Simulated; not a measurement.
# Preparing AlClO (Pmmn) as a host crystal, part 3 of 3

Aim: the runs on the perfect crystal AlClO (Pmmn) that a defect calculation needs first.

Plane-wave PAW DFT, PBEsol; single point of the host's primitive cell on a dense mesh (the session's first sound run).

So far: Set-up; Primitive cell on a dense mesh; Self-consistent run; Defect free supercell relaxed from its symmetric sites.

### 5. Defect free supercell relaxed from displaced atoms

This step: plane-wave PAW DFT, PBEsol; relaxation of the defect-free supercell from random displacements, a test of the host's stability.

File pristine.rattled/input.yaml:

```yaml
crystal:
  lattice:
    - [12.5554048925, 0.0, 0.0]
    - [0.0, 10.9136011772, 0.0]
    - [0.0, 0.0, 16.574953989]
  atoms:
    - { symbol: Al, position: [0.125, 0.0, 0.4503539828] }
    - { symbol: Al, position: [0.0, 0.1666666667, 0.0496460172] }
    - { symbol: Cl, position: [0.0, 0.0, 0.3491807591] }
    - { symbol: Cl, position: [0.125, 0.1666666667, 0.1508192409] }
    - { symbol: O, position: [0.125, 0.1666666667, 0.4766156332] }
    - { symbol: O, position: [0.0, 0.0, 0.0233843668] }
    - { symbol: Al, position: [0.125, 0.0, 0.9503539828] }
    - { symbol: Al, position: [0.0, 0.1666666667, 0.5496460172] }
    - { symbol: Cl, position: [0.0, 0.0, 0.8491807591] }
    - { symbol: Cl, position: [0.125, 0.1666666667, 0.6508192409] }
    - { symbol: O, position: [0.125, 0.1666666667, 0.9766156332] }
    - { symbol: O, position: [0.0, 0.0, 0.5233843668] }
    - { symbol: Al, position: [0.125, 0.3333333333, 0.4503539828] }
    - { symbol: Al, position: [0.0, 0.5, 0.0496460172] }
    - { symbol: Cl, position: [0.0, 0.3333333333, 0.3491807591] }
    - { symbol: Cl, position: [0.125, 0.5, 0.1508192409] }
    - { symbol: O, position: [0.125, 0.5, 0.4766156332] }
    - { symbol: O, position: [0.0, 0.3333333333, 0.0233843668] }
    - { symbol: Al, position: [0.125, 0.3333333333, 0.9503539828] }
    - { symbol: Al, position: [0.0, 0.5, 0.5496460172] }
    - { symbol: Cl, position: [0.0, 0.3333333333, 0.8491807591] }
    - { symbol: Cl, position: [0.125, 0.5, 0.6508192409] }
    - { symbol: O, position: [0.125, 0.5, 0.9766156332] }
    - { symbol: O, position: [0.0, 0.3333333333, 0.5233843668] }
    - { symbol: Al, position: [0.125, 0.6666666667, 0.4503539828] }
    - { symbol: Al, position: [0.0, 0.8333333333, 0.0496460172] }
    - { symbol: Cl, position: [0.0, 0.6666666667, 0.3491807591] }
    - { symbol: Cl, position: [0.125, 0.8333333333, 0.1508192409] }
    - { symbol: O, position: [0.125, 0.8333333333, 0.4766156332] }
    - { symbol: O, position: [0.0, 0.6666666667, 0.0233843668] }
[... 108 atom lines left out ...]
    - { symbol: Al, position: [0.875, 0.6666666667, 0.9503539828] }
    - { symbol: Al, position: [0.75, 0.8333333333, 0.5496460172] }
    - { symbol: Cl, position: [0.75, 0.6666666667, 0.8491807591] }
    - { symbol: Cl, position: [0.875, 0.8333333333, 0.6508192409] }
    - { symbol: O, position: [0.875, 0.8333333333, 0.9766156332] }
    - { symbol: O, position: [0.75, 0.6666666667, 0.5233843668] }
basis:
  ecutwfc: 420
  xc_grid: 2
hamiltonian:
  xc: pbesol
kpoints:
  mp_grid: { grid: [1, 1, 1] }
scf:
  occupations: { method: fermi_dirac, width: 0.01 }
  max_iter: 80
output:
  forces: true
relax:
  f_tol: 0.01
  max_steps: 120
  random_displacement: { amplitude: 0.08, seed: 57 }
checkpoint:
  write: "../pristine.rattled.run"
  compress: false
  write_wavefunctions: false
  write_every: 100000
```

Command:

```bash
$ dft run input.yaml --threads 4 --pin off --max-ram 7536MiB --backend cpu --events-out ev --progress --plain --runs-dir out
```

Numbers of over 12 decimals in the logs are rounded to 6 here.

Log:

```text
[...]
Crystal: 144 atoms, lattice volume = 2271.178 Å³
Basis set: ecut = 420 eV, 44383 PW (Γ), exchange–correlation on 180×150×240 points (8 copies of the dense FFT grid, shifted against one another)
Bands: 528, of which v1, the nominal top of the filled ones, is band 384 counted from 1 (383 counted from 0)
Symmetry: 1 space group operations
k-points: 1
[...]
SCF iter   1: F=—  HF=-103234.476207 eV  |F-HF|=—  |Δ(HF+E_count)|=         —  Δρ=9.08e-3  dr2=1.59e0  ethr=1.77e-3  ⟨swp⟩=7.0  Hψ=2582  notcnv=0  defer=62
[...]
SCF iter   8: F=-103234.007239 eV  HF=-103234.007239 eV  |F-HF|=2.26e-7  |Δ(HF+E_count)|=   1.39e-6  Δρ=5.91e-6  dr2=6.91e-7  ethr=3.26e-10  ⟨swp⟩=4.0  Hψ=1631  notcnv=0
SCF 1 converged in 8 iterations: F = -103234.007239 eV  dr2 = 6.91e-7
[...]
relax step   1: F+E_penalty+E_count = -103234.00723898 eV  Δ(F+E_penalty+E_count) = +0.000e0 eV  max|allowed force component| = 2.702e0 eV/Å  Δτ_max = 0.0000 Å  (8 SCF iters, dr2 threshold 2.50e-6 eV, accepted)
[... the SCF cycles and remarks between the steps are left out from here to the last step ...]
relax step   2: F+E_penalty+E_count = -103238.17345115 eV  Δ(F+E_penalty+E_count) = -4.166e0 eV  max|allowed force component| = 1.441e0 eV/Å  Δτ_max = 0.1336 Å  (6 SCF iters, dr2 threshold 1.00e-4 eV, accepted)
relax step   3: F+E_penalty+E_count = -103240.05609620 eV  Δ(F+E_penalty+E_count) = -1.883e0 eV  max|allowed force component| = 8.096e-2 eV/Å  Δτ_max = 0.1501 Å  (6 SCF iters, dr2 threshold 1.00e-4 eV, accepted)
relax step   4: F+E_penalty+E_count = -103240.06574825 eV  Δ(F+E_penalty+E_count) = -9.652e-3 eV  max|allowed force component| = 2.376e-2 eV/Å  Δτ_max = 0.0200 Å  (7 SCF iters, dr2 threshold 4.10e-7 eV, accepted)
relax step   5: F+E_penalty+E_count = -103240.06801379 eV  Δ(F+E_penalty+E_count) = -2.266e-3 eV  max|allowed force component| = 4.184e-3 eV/Å  Δτ_max = 0.0105 Å  (8 SCF iters, accepted)
relax step   6: F+E_penalty+E_count = -103240.07122541 eV  Δ(F+E_penalty+E_count) = -3.212e-3 eV  max|allowed force component| = 1.622e-2 eV/Å  Δτ_max = 0.0306 Å  (8 SCF iters, accepted)
SCF iter   1: F=—  HF=-103240.076599 eV  |F-HF|=—  |Δ(HF+E_count)|=         —  Δρ=1.21e-3  dr2=2.65e-2  ethr=3.27e-5  ⟨swp⟩=5.0  Hψ=1235  notcnv=0  defer=137
[...]
SCF iter   8: F=-103240.071761 eV  HF=-103240.071761 eV  |F-HF|=1.34e-8  |Δ(HF+E_count)|=   1.88e-8  Δρ=5.73e-7  dr2=8.70e-9  ethr=1.30e-11  ⟨swp⟩=4.0  Hψ=1531  notcnv=0
SCF 7 converged in 8 iterations: F = -103240.071761 eV  dr2 = 8.70e-9
relax step   7: F+E_penalty+E_count = -103240.07176133 eV  Δ(F+E_penalty+E_count) = -5.359e-4 eV  max|allowed force component| = 8.785e-3 eV/Å  Δτ_max = 0.0127 Å  (8 SCF iters, accepted)
SCF converged after 8 iterations
Free energy (F): -103240.071761 eV
[...]
Internal energy: -103240.071761 eV  (E = F + TS)
E sigma→0 (E₀):  -103240.071761 eV
Fermi energy:    5.912433 eV
[...]
--- Forces (eV/Å), atoms counted from 1 ---
  atom   1  Al     0.00034664     0.00216815     0.00494344
  atom   2  Al    -0.00180598     0.00069088    -0.00666162
  atom   3  Cl     0.00003441    -0.00104514    -0.00156550
  atom   4  Cl     0.00155933     0.00020278     0.00120586
  atom   5  O      0.00106116    -0.00049634    -0.00376122
  atom   6  O      0.00044914    -0.00075036     0.00402678
  atom   7  Al    -0.00031891    -0.00170393    -0.00497975
  atom   8  Al    -0.00278922     0.00003812     0.00801012
  atom   9  Cl     0.00029266     0.00116343     0.00070367
  atom  10  Cl    -0.00007091    -0.00032760    -0.00144164
  atom  11  O     -0.00003614    -0.00029044     0.00490067
  atom  12  O     -0.00124108     0.00029516    -0.00261087
  atom  13  Al    -0.00218892    -0.00146450     0.00476831
  atom  14  Al    -0.00266582     0.00197264    -0.00383766
  atom  15  Cl     0.00082524    -0.00074977    -0.00221888
  atom  16  Cl     0.00143538     0.00032327     0.00217248
  atom  17  O      0.00275751     0.00044660    -0.00352942
  atom  18  O     -0.00022794    -0.00006115     0.00251039
  atom  19  Al     0.00106034     0.00143323    -0.00768926
  atom  20  Al     0.00054136    -0.00100239     0.00808263
  atom  21  Cl    -0.00054277     0.00058473     0.00172448
  atom  22  Cl    -0.00208723    -0.00019268    -0.00072289
  atom  23  O      0.00041968    -0.00026053     0.00380166
  atom  24  O      0.00267627     0.00148634    -0.00452188
  atom  25  Al    -0.00036758    -0.00082800     0.00539453
  atom  26  Al    -0.00266386     0.00093942    -0.00364851
  atom  27  Cl     0.00054994    -0.00096001    -0.00187791
  atom  28  Cl     0.00115420    -0.00072211     0.00200242
  atom  29  O     -0.00127241    -0.00045950    -0.00216468
  atom  30  O     -0.00031817    -0.00098112    -0.00016246
  atom  31  Al    -0.00062272    -0.00102761    -0.00754394
  atom  32  Al     0.00065700    -0.00024706     0.00324961
  atom  33  Cl     0.00039204     0.00072107     0.00047126
  atom  34  Cl     0.00057082     0.00003078    -0.00076016
  atom  35  O      0.00047367     0.00028768     0.00385573
  atom  36  O     -0.00087820     0.00007700    -0.00281731
  atom  37  Al     0.00084706    -0.00352434     0.00217847
  atom  38  Al    -0.00258151     0.00070267    -0.00592087
  atom  39  Cl     0.00058753     0.00087198    -0.00195791
  atom  40  Cl     0.00289079     0.00001726     0.00190634
[...]
atom 133  Al     0.00303502    -0.00002642     0.00319427
  atom 134  Al    -0.00163785     0.00130412    -0.00715352
  atom 135  Cl     0.00086850     0.00024313    -0.00191285
  atom 136  Cl     0.00130031    -0.00130694     0.00148394
  atom 137  O     -0.00089530    -0.00125567    -0.00381677
  atom 138  O      0.00008651    -0.00049416     0.00101649
  atom 139  Al    -0.00128409     0.00072598    -0.00388151
  atom 140  Al     0.00073185     0.00035061     0.00381824
  atom 141  Cl     0.00102404    -0.00053895     0.00102920
  atom 142  Cl    -0.00020994    -0.00024312    -0.00109403
  atom 143  O     -0.00012268     0.00080830     0.00203479
  atom 144  O     -0.00423451    -0.00023045    -0.00156839
  max |Σ_I F_I| component: 8.10e-5 eV/Å
--- Relaxed structure (7 steps of the walk, 7 accepted, 0 SCFs on fresh bases) ---
  F+E_penalty+E_count = -103240.07176133 eV   max|allowed force component| = 8.785e-3 eV/Å
  atoms:
    - { symbol: Al, position: [0.124701, 5.454687195294973e-5, 0.450568] }
    - { symbol: Al, position: [-2.0996060699745784e-5, 0.166060, 0.049640] }
[...]
- { symbol: Al, position: [0.124985, 0.332732, 0.950385] }
    - { symbol: Al, position: [-0.000313, 0.500082, 0.549840] }
    - { symbol: Cl, position: [2.326013845126112e-5, 0.332704, 0.849233] }
    - { symbol: Cl, position: [0.124709, 0.500088, 0.650992] }
    - { symbol: O, position: [0.124987, 0.499399, 0.976576] }
    - { symbol: O, position: [-0.000336, 0.333388, 0.523690] }
    - { symbol: Al, position: [0.124689, 0.666738, 0.450570] }
    - { symbol: Al, position: [6.231677473932944e-6, 0.832763, 0.049645] }
    - { symbol: Cl, position: [-0.000336, 0.666826, 0.349483] }
    - { symbol: Cl, position: [0.124981, 0.832829, 0.150745] }
    - { symbol: O, position: [0.124733, 0.833396, 0.476782] }
    - { symbol: O, position: [7.0396819124274934e-6, 0.666080, 0.023491] }
    - { symbol: Al, position: [0.125002, 0.666071, 0.950412] }
    - { symbol: Al, position: [-0.000304, 0.833410, 0.549867] }
    - { symbol: Cl, position: [9.173695794112348e-6, 0.666002, 0.849279] }
    - { symbol: Cl, position: [0.124697, 0.833398, 0.650976] }
    - { symbol: O, position: [0.124995, 0.832746, 0.976546] }
    - { symbol: O, position: [-0.000301, 0.666755, 0.523672] }
    - { symbol: Al, position: [0.374687, 0.000108, 0.450608] }
    - { symbol: Al, position: [0.250000, 0.166057, 0.049651] }
    - { symbol: Cl, position: [0.249699, 2.1038917872123773e-5, 0.349486] }
    - { symbol: Cl, position: [0.374957, 0.166054, 0.150726] }
    - { symbol: O, position: [0.374694, 0.166751, 0.476814] }
    - { symbol: O, position: [0.249991, -0.000585, 0.023406] }
    - { symbol: Al, position: [0.374984, -0.000600, 0.950308] }
    - { symbol: Al, position: [0.249680, 0.166753, 0.549892] }
    - { symbol: Cl, position: [0.249985, -0.000502, 0.849214] }
    - { symbol: Cl, position: [0.374698, 0.166719, 0.651011] }
    - { symbol: O, position: [0.375009, 0.166078, 0.976528] }
    - { symbol: O, position: [0.249687, 9.29087125608674e-5, 0.523687] }
    - { symbol: Al, position: [0.374707, 0.333402, 0.450594] }
    - { symbol: Al, position: [0.249996, 0.499402, 0.049679] }
    - { symbol: Cl, position: [0.249688, 0.333338, 0.349494] }
    - { symbol: Cl, position: [0.374971, 0.499379, 0.150756] }
    - { symbol: O, position: [0.374709, 0.500041, 0.476840] }
    - { symbol: O, position: [0.249979, 0.332724, 0.023443] }
    - { symbol: Al, position: [0.374965, 0.332750, 0.950344] }
    - { symbol: Al, position: [0.249687, 0.500060, 0.549920] }
    - { symbol: Cl, position: [0.250002, 0.332808, 0.849244] }
    - { symbol: Cl, position: [0.374722, 0.500049, 0.651031] }
    - { symbol: O, position: [0.374973, 0.499395, 0.976566] }
    - { symbol: O, position: [0.249676, 0.333412, 0.523694] }
    - { symbol: Al, position: [0.374670, 0.666727, 0.450630] }
    - { symbol: Al, position: [0.250002, 0.832751, 0.049643] }
    - { symbol: Cl, position: [0.249686, 0.666566, 0.349494] }
    - { symbol: Cl, position: [0.374995, 0.832765, 0.150720] }
    - { symbol: O, position: [0.374666, 0.833419, 0.476796] }
    - { symbol: O, position: [0.249977, 0.666069, 0.023469] }
    - { symbol: Al, position: [0.374998, 0.666055, 0.950354] }
    - { symbol: Al, position: [0.249718, 0.833409, 0.549871] }
    - { symbol: Cl, position: [0.249991, 0.666090, 0.849266] }
    - { symbol: Cl, position: [0.374692, 0.833410, 0.650994] }
    - { symbol: O, position: [0.374963, 0.832744, 0.976518] }
    - { symbol: O, position: [0.249716, 0.666715, 0.523686] }
    - { symbol: Al, position: [0.624696, 8.444459140895454e-5, 0.450621] }
    - { symbol: Al, position: [0.499984, 0.166060, 0.049596] }
    - { symbol: Cl, position: [0.499695, 7.258896166558357e-5, 0.349514] }
    - { symbol: Cl, position: [0.624959, 0.166026, 0.150671] }
    - { symbol: O, position: [0.624690, 0.166744, 0.476822] }
    - { symbol: O, position: [0.499995, -0.000597, 0.023377] }
    - { symbol: Al, position: [0.624983, -0.000622, 0.950309] }
    - { symbol: Al, position: [0.499704, 0.166747, 0.549922] }
    - { symbol: Cl, position: [0.499993, -0.000660, 0.849196] }
    - { symbol: Cl, position: [0.624704, 0.166716, 0.651027] }
    - { symbol: O, position: [0.625002, 0.166071, 0.976471] }
    - { symbol: O, position: [0.499698, 7.292706321566458e-5, 0.523707] }
    - { symbol: Al, position: [0.624703, 0.333404, 0.450635] }
    - { symbol: Al, position: [0.499994, 0.499393, 0.049645] }
    - { symbol: Cl, position: [0.499685, 0.333431, 0.349519] }
    - { symbol: Cl, position: [0.624952, 0.499423, 0.150748] }
    - { symbol: O, position: [0.624687, 0.500084, 0.476837] }
    - { symbol: O, position: [0.500003, 0.332737, 0.023413] }
    - { symbol: Al, position: [0.624979, 0.332747, 0.950329] }
    - { symbol: Al, position: [0.499682, 0.500076, 0.549897] }
    - { symbol: Cl, position: [0.500007, 0.332768, 0.849221] }
    - { symbol: Cl, position: [0.624725, 0.500130, 0.651015] }
    - { symbol: O, position: [0.624986, 0.499433, 0.976563] }
    - { symbol: O, position: [0.499718, 0.333396, 0.523728] }
    - { symbol: Al, position: [0.624661, 0.666733, 0.450563] }
    - { symbol: Al, position: [0.499990, 0.832734, 0.049602] }
    - { symbol: Cl, position: [0.499663, 0.666704, 0.349503] }
    - { symbol: Cl, position: [0.624975, 0.832773, 0.150708] }
    - { symbol: O, position: [0.624675, 0.833383, 0.476815] }
    - { symbol: O, position: [0.499942, 0.666075, 0.023408] }
    - { symbol: Al, position: [0.624997, 0.666061, 0.950320] }
    - { symbol: Al, position: [0.499698, 0.833406, 0.549885] }
    - { symbol: Cl, position: [0.499989, 0.665973, 0.849217] }
    - { symbol: Cl, position: [0.624706, 0.833365, 0.651005] }
    - { symbol: O, position: [0.624971, 0.832710, 0.976515] }
    - { symbol: O, position: [0.499658, 0.666742, 0.523697] }
    - { symbol: Al, position: [0.874679, 7.765983677556001e-5, 0.450557] }
    - { symbol: Al, position: [0.749996, 0.166063, 0.049561] }
    - { symbol: Cl, position: [0.749676, 2.2650794203327583e-5, 0.349482] }
    - { symbol: Cl, position: [0.874935, 0.166083, 0.150702] }
    - { symbol: O, position: [0.874682, 0.166717, 0.476792] }
    - { symbol: O, position: [0.749971, -0.000617, 0.023352] }
    - { symbol: Al, position: [0.874990, -0.000616, 0.950289] }
    - { symbol: Al, position: [0.749704, 0.166736, 0.549915] }
    - { symbol: Cl, position: [0.750010, -0.000577, 0.849175] }
    - { symbol: Cl, position: [0.874702, 0.166635, 0.650982] }
    - { symbol: O, position: [0.874971, 0.166071, 0.976503] }
    - { symbol: O, position: [0.749658, 6.278340969772099e-5, 0.523674] }
    - { symbol: Al, position: [0.874705, 0.333401, 0.450594] }
    - { symbol: Al, position: [0.749987, 0.499414, 0.049640] }
    - { symbol: Cl, position: [0.749666, 0.333389, 0.349516] }
    - { symbol: Cl, position: [0.874941, 0.499366, 0.150747] }
    - { symbol: O, position: [0.874703, 0.500076, 0.476795] }
    - { symbol: O, position: [0.749968, 0.332747, 0.023391] }
    - { symbol: Al, position: [0.874984, 0.332756, 0.950316] }
    - { symbol: Al, position: [0.749698, 0.500089, 0.549907] }
    - { symbol: Cl, position: [0.750018, 0.332901, 0.849207] }
    - { symbol: Cl, position: [0.874732, 0.500071, 0.650990] }
    - { symbol: O, position: [0.875015, 0.499415, 0.976559] }
    - { symbol: O, position: [0.749706, 0.333409, 0.523711] }
    - { symbol: Al, position: [0.874662, 0.666752, 0.450587] }
    - { symbol: Al, position: [0.750004, 0.832738, 0.049641] }
    - { symbol: Cl, position: [0.749658, 0.666706, 0.349480] }
    - { symbol: Cl, position: [0.874969, 0.832865, 0.150743] }
    - { symbol: O, position: [0.874695, 0.833429, 0.476798] }
    - { symbol: O, position: [0.750000, 0.666079, 0.023442] }
    - { symbol: Al, position: [0.875018, 0.666066, 0.950374] }
    - { symbol: Al, position: [0.749690, 0.833400, 0.549881] }
    - { symbol: Cl, position: [0.750006, 0.666114, 0.849241] }
    - { symbol: Cl, position: [0.874705, 0.833424, 0.650987] }
    - { symbol: O, position: [0.875012, 0.832725, 0.976545] }
    - { symbol: O, position: [0.749736, 0.666745, 0.523672] }
```

The job ended after 1.8 min (4 threads of AMD EPYC 9R14 (Zen 4), shared host; peak memory 3.3 GiB).

Step by step:

```csv
step,energy less that of the first step (eV),largest force component (eV/Å)
1,0.0000,2.7023
2,-4.1662,1.4406
3,-6.0489,0.0810
4,-6.0585,0.0238
5,-6.0608,0.0042
6,-6.0640,0.0162
7,-6.0645,0.0088
```

The relaxation ends 42 meV an atom lower than the displaced start, with a largest force component of 0.0088 eV/Å.

### 6. What came out

- supercell relaxed in its symmetry less the displaced and relaxed one: 0.000 eV
- energy an atom at the zone centre alone less that on the dense mesh: 0.005 eV

In words: Step 5: The energy fell by 6.065 eV from the randomly displaced start; against the sites as typed, Cl76 ends farthest off, by 0.01 Å, once the mean shift is taken out. The displaced cell ends within 0.01 eV of the symmetric one relaxed in its symmetry, so no lower structure shows in this supercell. All at zero temperature.

[Logs are printed without paths, hosts, clocks, repeated set-up lines and the standing remarks that a program may print on its own settings, such as how far it seeks lower states.]

[Hosts, paths, dates, database ids (printed as entryN), source tags and the programs' standing remarks are cut or masked in the printed files.]

[Runs of the host that timed out are not shown.]

[For some hosts the program warned that the k-mesh of the response run may be too coarse for force constants and the static dielectric constant; such warnings are not always shown.]
